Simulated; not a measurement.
Consider SnSeS (model structure).

The cell holds 3 atoms: 1 Sn, 1 Se and 1 S. Its edges and angles: a = 3.785 Å, b = 3.785 Å, c = 29.354 Å, α = 90.0°, β = 90.0°, γ = 120.0°. All Ti replaced by Sn in a single layer of TiSeS. Vacuum lies along c.

```xyz
3
Lattice="3.7846 0.0000 0.0000 -1.8923 3.2776 0.0000 0.0000 0.0000 29.3539" Properties=species:S:1:pos:R:3
Sn    0.0000    0.0000    9.3667
Se    1.8923    1.0925   10.9817
S     0.0000    2.1850    7.9085
```

Method: DFT, PBE, plane-wave PAW, default files, scalar-relativistic, independent-particle optical response without local fields. Settings: response mesh 15×15×1, line width 0.05 eV, cutoff 420 eV, fixed occupations, geometry relaxed. Values taken over the cell's volume include its vacuum. Excitons and phonon-assisted transitions are missing, and so are local fields; PBE gaps are as a rule too small, which pulls the onset down and the polarisability up.

What does the calculation give for the absorbance of the free sheet against photon energy?

Light drives vertical transitions, so the absorption sets in only above the least direct gap, 1.38 eV, apart from the broadening. Distinct peaks of the absorbance of the free sheet, E ∥ x or y stand at 3.65, 4.70, 6.00, 6.40 and 6.65 eV; the one at 4.7 eV is strongest. It passes 3 % of its top at 1.65 eV.

The absorbance of the free sheet, E ∥ x or y has structure finer than the step of the table below, so its rows give means over 1 eV, whole bins alone (the curve runs from 0 to 20 eV). Peaks (eV: height): 3.6: 23.2, 4.7: 27.3, 6.0: 17.6, 6.4: 19.9, 6.7: 18.2, 8.6: 15.5.

The absorbance of the free sheet, E ∥ x or y by photon energy; means over each step:

```tsv
photon energy (eV)	absorbance of the free sheet, E ∥ x or y (%)
1	0.0908
2	1.84
3	6.42
4	14.9
5	16.9
6	14.6
7	9.08
8	6.54
9	10.5
10	6.03
11	4.89
12	4.73
13	3.84
14	2.95
15	2.46
16	1.70
17	1.71
18	1.45
19	1.17
```

Cost of the run (SCF and optical response, PBE, SnSeS, 3 atoms, k-mesh 8×8×1, cutoff 420 eV, dense mesh 15×15×1): 29 s of wall time on 4 threads of AMD EPYC 9R45 (Zen 5), shared host.

[Logs are printed without paths, hosts, clocks, repeated set-up lines and the standing remarks that a program may print on its own settings, such as how far it seeks lower states.]

[Hosts, paths, dates, database ids (printed as entryN), source tags and the programs' standing remarks are cut or masked in the printed files.]
